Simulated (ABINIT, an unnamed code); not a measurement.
## Calcium: heat capacity C_V against temperature, fitted and tested on a withheld row

System: Calcium, 1 Ca in the cell, space group Fm-3m. Cell as run: a = 3.909, b = 3.909, c = 3.909 Å, angles 60.0, 60.0, 60.0°, 1 atoms.

Method: DFT PBE, scalar-relativistic, plane waves, PseudoDojo norm-conserving pseudopotentials (ABINIT 10.8.3). Settings shared by all rows: cutoff 28 Ha, 8×8×8 k-mesh, nonlocal form Legendre, Gaussian occupations, smearing width 0.01 Ha, 4×4×4 q-mesh, DOS mesh 14×14×14. These meshes don't fix the electron-phonon coupling of Calcium (Fm-3m): λ on the q mesh runs from 0.10 to 0.16 with the way of summing, weak coupling throughout. The base run prints -0.37 GPa, mostly the error of a finite basis; the relaxation, with a smoothed and higher cutoff, had brought the cell to rest. λ is 0.16 by tetrahedra on the dense mesh and 0.13 by the unnamed code's sums without a broadening; neither is converged in the meshes. These are harmonic frequencies at zero temperature: anharmonic shifts and linewidths and thermal expansion are left out. The cutoff lies under the value recommended for these files.

Harmonic thermodynamic functions per atom, summed over the density of states scaled to three modes an atom; melting is ignored.

Computed values, one withheld:

```tsv
temperature (K)	heat capacity C_V (J/mol-atom/K)
0	0.00
50	11.65
100	20.06
200	23.57
300	24.32
400	24.59
500	?
600	24.78
700	24.83
800	24.85
900	24.87
1000	24.89
```

Q: Fit the rows given and predict the heat capacity C_V at temperature = 500 K.

**Law.** At high temperature the harmonic heat capacity approaches 3R as C_V = 3R (1 − Θ²/20T² + b/T⁴), a parabola in 1/T², with Θ the second-moment Debye temperature. Only rows above 0.85 × 3R are used. In symbols, C_V = c0 + c1 w + c2 w², w = 10⁴/T², with heat capacity C_V in J/mol-atom/K.

**Fit.** Least squares on 8 rows gives c0 = 24.9421, c1 = -5.6962 and c2 = 0.83312.

```tsv
temperature (K)	w	computed	fit	computed − fit
200	0.25	23.57	23.570	0.000
300	0.11111	24.32	24.319	0.001
400	0.0625	24.59	24.589	0.001
600	0.027778	24.78	24.785	-0.005
700	0.020408	24.83	24.826	0.004
800	0.015625	24.85	24.853	-0.003
900	0.012346	24.87	24.872	-0.002
1000	0.01	24.89	24.885	0.005
```

The intercept, 24.94, stands against 3R = 24.94 J/(mol K). From the linear term, Θ = √(−20 × 10⁴ c1 / c0) = 214 K.

**Prediction.** At temperature = 500 K, w = 0.04, so the law predicts 24.716 J/mol-atom/K. The computed value is 24.72 J/mol-atom/K, within one unit of its last digit of the prediction. The row lies between fitted rows, so this is an interpolation. The miss is of the size of the rounding of the printed values.

Measured cost of this study's runs, whether or not they are used above (ABINIT, PBE, Ca, 1 atom, k-mesh 8×8×8, cutoff 28 Ha), on shared hosts:

| run | q-mesh | hardware | wall time |
| --- | --- | --- | --- |
| single point | – | 4 MPI ranks of Intel Xeon 6975P-C (Granite Rapids) | 5.2 s |
| phonons by linear response | 4×4×4 | 4 MPI ranks of Intel Xeon 6975P-C (Granite Rapids) | 13 min |
| phonon density of states | 4×4×4 | 1 thread of Intel Xeon 6975P-C (Granite Rapids) | 0.65 s |

Each time is that of one step. Some steps read the files of earlier runs, which need not all be listed here.

[Host names and launcher messages were left out of these logs when they were recorded.]

[Logs are printed without paths, hosts, clocks, repeated set-up lines and the standing remarks that a program may print on its own settings, such as how far it seeks lower states.]

[Hosts, paths, dates, database ids (printed as entryN), source tags and the programs' standing remarks are cut or masked in the printed files.]
